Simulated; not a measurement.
# Charge state 0 of V_Zn-H2 in ZnO (P6_3mc), part 2 of 2

Aim: the structure, spin and electronic states of V_Zn-H2 in ZnO (P6_3mc) with charge 0. The model is a cell of 96 host atoms with 1 Zn taken out and 2 H put in.

Plane-wave PAW DFT, r2SCAN; relaxation and single points of a defect supercell.

So far. Step 2 (Geometry, r2SCAN): Neighbours of the added atoms: H96: O12 0.97, H97 1.95, O66 2.40 Å; H97: O57 0.97, H96 1.95, O66 2.41 Å.

## Step 3: Single point

Level of this step: plane-wave PAW DFT, r2SCAN; single point of a neutral defect supercell on the structure relaxed with r2SCAN.

This run also reports how far each state near the gap is spread.

Contents of q0.point/input.yaml:

```yaml
crystal:
  checkpoint: "../q0.relax_smeared.run"
  host: checkpoint
basis:
  ecutwfc: 500
  xc_grid: 2
hamiltonian:
  xc: r2scan
kpoints:
  mp_grid: { grid: [1, 1, 1] }
scf:
  occupations: { method: fermi_dirac, width: 0.01 }
  max_iter: 80
output:
  forces: true
  eigenvalues: true
  charged_corrections:
    epsilon: [5.17, 5.17, 5.22]
    static_epsilon: [9.39, 9.39, 10.09]
    defect_position: [0.5, 0.333333, 0.499109]
  eigenstates: { localisation: true }
  populations: true
  band_densities: [{ bands: [v1, v1] }, { bands: [c1, c1] }]
  write_density: true
  write_potential: true
  volumetric_format: npy
checkpoint:
  read: "../q0.relax_smeared.run"
  write: "../q0.point.run"
  compress: false
  write_wavefunctions: false
  write_every: 100000
```

Launch:

```
$ dft run input.yaml --threads 4 --pin off --max-ram 14131MiB --backend cpu --events-out ev --progress --plain --runs-dir out
```

Numbers of over 12 decimals in the logs are rounded to 6 here.

The log of the run:

```text
[...]
crystal.checkpoint: the structure is that of <dir>, a `relax` run, at its step 7: its result, under r2scan at a charge of 0 e; 97 atoms read, 0 with a starting moment; crystal.structure_sha256 for this input is
[...]
Crystal: 97 atoms, lattice volume = 1133.741 Å³
Basis set: ecut = 500 eV, 28701 PW (Γ), exchange–correlation on 180×180×160 points (8 copies of the dense FFT grid, shifted against one another)
Bands: 524, of which v1, the nominal top of the filled ones, is band 427 counted from 1 (426 counted from 0)
Symmetry: 1 space group operations
[...]
k-points: 1
[...]
SCF iter   1: F=—  HF=-183661.069595 eV  |F-HF|=—  |Δ(HF+E_count)|=         —  Δρ=1.24e-6  dr2=3.55e-8  dr2_τ=5.21e-10  ethr=1.31e-11  ⟨swp⟩=3.0  Hψ=1288  notcnv=0
[...]
SCF iter   2: F=-183661.069595 eV  HF=-183661.069595 eV  |F-HF|=1.72e-9  |Δ(HF+E_count)|=   1.98e-9  Δρ=8.80e-7  dr2=1.94e-8  dr2_τ=2.51e-10  ethr=4.15e-12  ⟨swp⟩=8.0  Hψ=3292  notcnv=0
SCF 1 converged in 2 iterations: F = -183661.069595 eV  dr2 = 1.94e-8
[...]
SCF converged after 2 iterations
Free energy (F): -183661.069595 eV
[...]
Internal energy: -183661.069595 eV  (E = F + TS)
E sigma→0 (E₀):  -183661.069595 eV
Fermi energy:    7.476747 eV
[...]
--- Forces (eV/Å), atoms counted from 1 ---
  atom   1  Zn     0.00036817    -0.00045074     0.00045220
  atom   2  Zn    -0.00022665     0.00148134     0.00377577
  [... 9 atoms left out ...]
  atom  12  O      0.00515827     0.00112204     0.00537951
  [... 44 atoms left out ...]
  atom  57  O     -0.00792995    -0.00233942     0.00191041
  [... 2 atoms left out ...]
  atom  60  Zn    -0.00179613     0.00013393    -0.00664025
  [... 5 atoms left out ...]
  atom  66  O     -0.00101835     0.00268539     0.00719985
  [... 9 atoms left out ...]
  atom  76  Zn     0.00106254    -0.00277250     0.00153610
  atom  77  Zn    -0.00137206    -0.00016645     0.00030651
  [... 4 atoms left out ...]
  atom  82  O     -0.00052884    -0.00261661    -0.00488476
  [... 2 atoms left out ...]
  atom  85  Zn    -0.00038768    -0.00110211    -0.00085485
  [... 10 atoms left out ...]
  atom  96  H     -0.00138714     0.00046840    -0.00824816
  atom  97  H      0.00219060     0.00368828    -0.00484032
  max |Σ_I F_I| component: 1.19e-1 eV/Å
--- Band table (eV) ---
[...]
--- Löwdin populations: 97 sites ---
  site symbol       q [e]
     0     Zn     10.5364
     1     Zn     10.5360
  [... 9 atoms left out ...]
    11      O      7.0203
  [... 44 atoms left out ...]
    56      O      7.0203
  [... 2 atoms left out ...]
    59     Zn     10.5374
  [... 5 atoms left out ...]
    65      O      7.2723
  [... 9 atoms left out ...]
    75     Zn     10.5397
    76     Zn     10.5397
  [... 4 atoms left out ...]
    81      O      7.2727
  [... 2 atoms left out ...]
    84     Zn     10.5388
  [... 10 atoms left out ...]
    95      H      0.6157
    96      H      0.6157
  spilling = 0.009317 (of n_electrons = 854.000000)
--- Band densities, each state counted as filled ---
  window                                       electrons  max residual (eV)  cut levels
  bands: [v1, v1]                               2.000000             2.3e-9           0
  bands: [c1, c1]                               2.000000             9.6e-6           0
```

Wall time 22 s (4 threads of Arm Neoverse V2, shared host); peak memory 2.5 GiB.

From eigenstates.tsv, first k-point; energies on the run's zero. The participation number counts the atoms that a state is spread over, of 97; bands count from 0.

| spin | band | energy (eV) | occupation | participation | largest share on | share |
| --- | --- | --- | --- | --- | --- | --- |
| both | 421 | 6.479 | 2.00 | 41.0 | O66 | 0.10 |
| both | 422 | 6.488 | 2.00 | 40.4 | O66 | 0.08 |
| both | 423 | 6.511 | 2.00 | 30.5 | O82 | 0.14 |
| both | 424 | 6.768 | 2.00 | 51.4 | O82 | 0.06 |
| both | 425 | 6.846 | 2.00 | 73.0 | O66 | 0.03 |
| both | 426 | 6.848 | 2.00 | 64.2 | O82 | 0.05 |
| both | 427 | 8.099 | 0.00 | 95.3 | Zn2 | 0.01 |
| both | 428 | 10.760 | 0.00 | 82.5 | Zn3 | 0.02 |
| both | 429 | 10.786 | 0.00 | 83.1 | Zn5 | 0.02 |
| both | 430 | 11.101 | 0.00 | 60.1 | Zn14 | 0.04 |
| both | 431 | 11.107 | 0.00 | 60.1 | Zn1 | 0.03 |

Under r2SCAN at the zone centre alone, the highest filled state is spread over 64 of 97 atoms, and the lowest empty one, 1.25 eV above it, is spread over 95 of 97 atoms.

Löwdin populations of the atoms near the centre, and their excess over far atoms of the same element, which can also hold differences between inequivalent host sites (the log counts sites from 0):

| atom | distance from the centre (Å) | electrons | excess |
| --- | --- | --- | --- |
| H96 | 1.07 | 0.616 | - |
| H97 | 1.07 | 0.616 | - |
| O82 | 1.94 | 7.273 | -0.023 |
| O66 | 1.94 | 7.272 | -0.023 |
| O12 | 2.00 | 7.020 | -0.275 |
| O57 | 2.01 | 7.020 | -0.275 |
| Zn85 | 3.08 | 10.539 | 0.001 |
| Zn77 | 3.17 | 10.540 | 0.002 |

Smooth density of the highest filled band in the ac plane at fractional y = 0.333, through the centre, with atoms of Zn and O and H within 0.45 Å of it.

Ten steps, logarithmic in the rise over the least value, from '0' (0.00 Å⁻³) to '9' (0.11 Å⁻³), each cell a mean:
```
63000001356431167500000014532014
00000001256762001000000014564100
00000000012431000000000001132100
00000000000000000000000000000000
00000000112310111000000001120000
00000000258851343000000014773011
43200000147742676421000003662135
65310000001102479842000000000146
23100000000000158742000000000011
00000000000000023320000000000000
21000000000000000000000000000001
63000000001000000000000000000015
52000000023100000000000012321004
00000000023210000110000012443100
00000000000100000000000000021000
00000000000000000000000000000000
00000000000000000000000000120000
00000000025520110000000003663011
32100000025520343310000002552034
54200000000001356520000000000135
12100000000000112310000000000000
00000000000000000000000000000000
21000000000000011100000000000001
74100000122000268510000001100026
```
Columns run along a (11.2 Å), rows up along c (10.4 Å). Atoms in or near the plane, at fractional coordinates: Zn at (0.34, 0.24), Zn at (0.00, 0.50), O at (0.00, 0.19), O at (0.33, 0.44), Zn at (0.34, 0.75), Zn at (0.00, 0.00), O at (0.00, 0.69), O at (0.33, 0.94), Zn at (0.83, 0.25), O at (0.50, 0.18), O at (0.84, 0.44), Zn at (0.83, 0.75), Zn at (0.50, 0.99), O at (0.50, 0.69) and more.

Smooth density of the lowest empty band in the ac plane at fractional y = 0.333, through the centre, with atoms of Zn and O and H within 0.45 Å of it.

Ten even steps from '_' (-0.23 × 1e-2 Å⁻³) to '@' (2.56 × 1e-2 Å⁻³), each cell a mean:
```
__..............__::**++..__..____..............__..==++..__..__
................__::**==..__....................__::****::__....
................__......__......................__....::..__....
......................__........................................
..............................______............................
..__............::..____....__......__..............____....__..
++::__..............____..__..##@@--__..............____..__..--
##--......................__..==++::__....................__..++
::..__......................__________......................__..
__..............................................................
................................................................
__................__....__........................__....__....__
__..............__::====........................__..==++..__..__
................__::**++..__....................__::++##::__....
................__......____....................__........__....
....................__..............................____........
................................................................
..__............::..____....__....__................____....__..
**::__..............____......--==::__..............____......--
##--......................__..++##--__....................__..==
::..__......................__..::..__......................__..
__............................____..............................
................................................................
__................__....__....____................__....__....__
```
Columns run along a (11.2 Å), rows up along c (10.4 Å). Atoms in or near the plane, at fractional coordinates: Zn at (0.34, 0.24), Zn at (0.00, 0.50), O at (0.00, 0.19), O at (0.33, 0.44), Zn at (0.34, 0.75), Zn at (0.00, 0.00), O at (0.00, 0.69), O at (0.33, 0.94), Zn at (0.83, 0.25), O at (0.50, 0.18), O at (0.84, 0.44), Zn at (0.83, 0.75), Zn at (0.50, 0.99), O at (0.50, 0.69) and more.

Valence density in the ac plane at fractional y = 0.333, through the centre, with atoms of Zn and O and H within 0.45 Å of it. It is the smooth field of the valence electrons, not physical close to the nuclei.

Ten steps, logarithmic in the rise over the least value, from '0' (0 e/Å³) to '9' (30 e/Å³), each cell a mean:
```
85200000246542389620000024664237
32100000256642233210000024664212
00000000134431001000000013443100
00000000012210000000000001221000
00000000124431000000000013552100
32100000159962222210000026995222
64200000148852355420000025884235
65210000023322466520000002332246
43100000000001345310000000000124
21100000000000111100000000000012
53100000000000000000000000000124
97200000123322000000000012332148
86200000246543100000000024554237
32100000256642000000000024664212
00000000134421000000000013443100
00000000012210000000000001221000
00000000124421000000000013552100
32100000159952122210000026995222
64210000158852355420000015884235
65310000023322466521000002332246
43100000000001245410000000000124
21100000000000122210000000000012
53100000000000244310000000000124
97200000123221489620000012222148
```
Columns run along a (11.2 Å), rows up along c (10.4 Å). Atoms in or near the plane, at fractional coordinates: Zn at (0.34, 0.24), Zn at (0.00, 0.50), O at (0.00, 0.19), O at (0.33, 0.44), Zn at (0.34, 0.75), Zn at (0.00, 0.00), O at (0.00, 0.69), O at (0.33, 0.94), Zn at (0.83, 0.25), O at (0.50, 0.18), O at (0.84, 0.44), Zn at (0.83, 0.75), Zn at (0.50, 0.99), O at (0.50, 0.69) and more.

From the caveats of place-levels on the r2SCAN run of this state at the zone centre alone, each cut to its opening words:

- charge 0: its only k-point is the zone centre, where a defect's energies can be off by tenths of an eV or more
- charge 0: its displacements don't fall off away from the defect: farther atoms stand 0.015 Å off the host's places

## Step 4: Results

```
charge                                                                 : 0
total moment                                                           : none, the run has no spin polarisation
energy gained in the first finished relaxation of this state as set up : 2.14 eV, from the start as set up
largest displacement from the places given at the start                : 0.22 Å
atoms nearest to the centre                                            : H 1.07, H 1.07, O 1.94, O 1.94, O 2.00, O 2.01 Å
highest filled state at the first k-point                              : spread over 64 of 97 atoms
lowest empty state at the first k-point                                : 1.25 eV above it, spread over 95 of 97 atoms
```

At charge 0 the cell relaxes by 2.14 eV from its start (a figure that depends in part on that start) in its first finished relaxation; after the last one (r2SCAN) atoms stand up to 0.22 Å from the places given at the start; at the first k-point the highest filled state is spread over 64 of 97 atoms and the lowest empty one lies 1.25 eV above it. place-levels (r2SCAN) holds charge 0 at 0 μB. The energy fell by 2.136 eV from the randomly displaced start; against the sites as typed, H96 ends farthest off, by 0.22 Å, once the mean shift is taken out. Keep in mind: sampling at the zone centre alone can move energies of charged and open-shell states by tenths of an eV or more in cells of this size; r2SCAN makes the gap too small and tends to spread out bound carriers.

[Logs are printed without paths, hosts, clocks, repeated set-up lines and the standing remarks that a program may print on its own settings, such as how far it seeks lower states.]

[Hosts, paths, dates, database ids (printed as entryN), source tags and the programs' standing remarks are cut or masked in the printed files.]

[A defect's name tells the site on which it was built; relaxed atoms can leave that site.]

[For some hosts the program warned that the k-mesh of the response run may be too coarse for force constants and the static dielectric constant; such warnings are not shown here.]
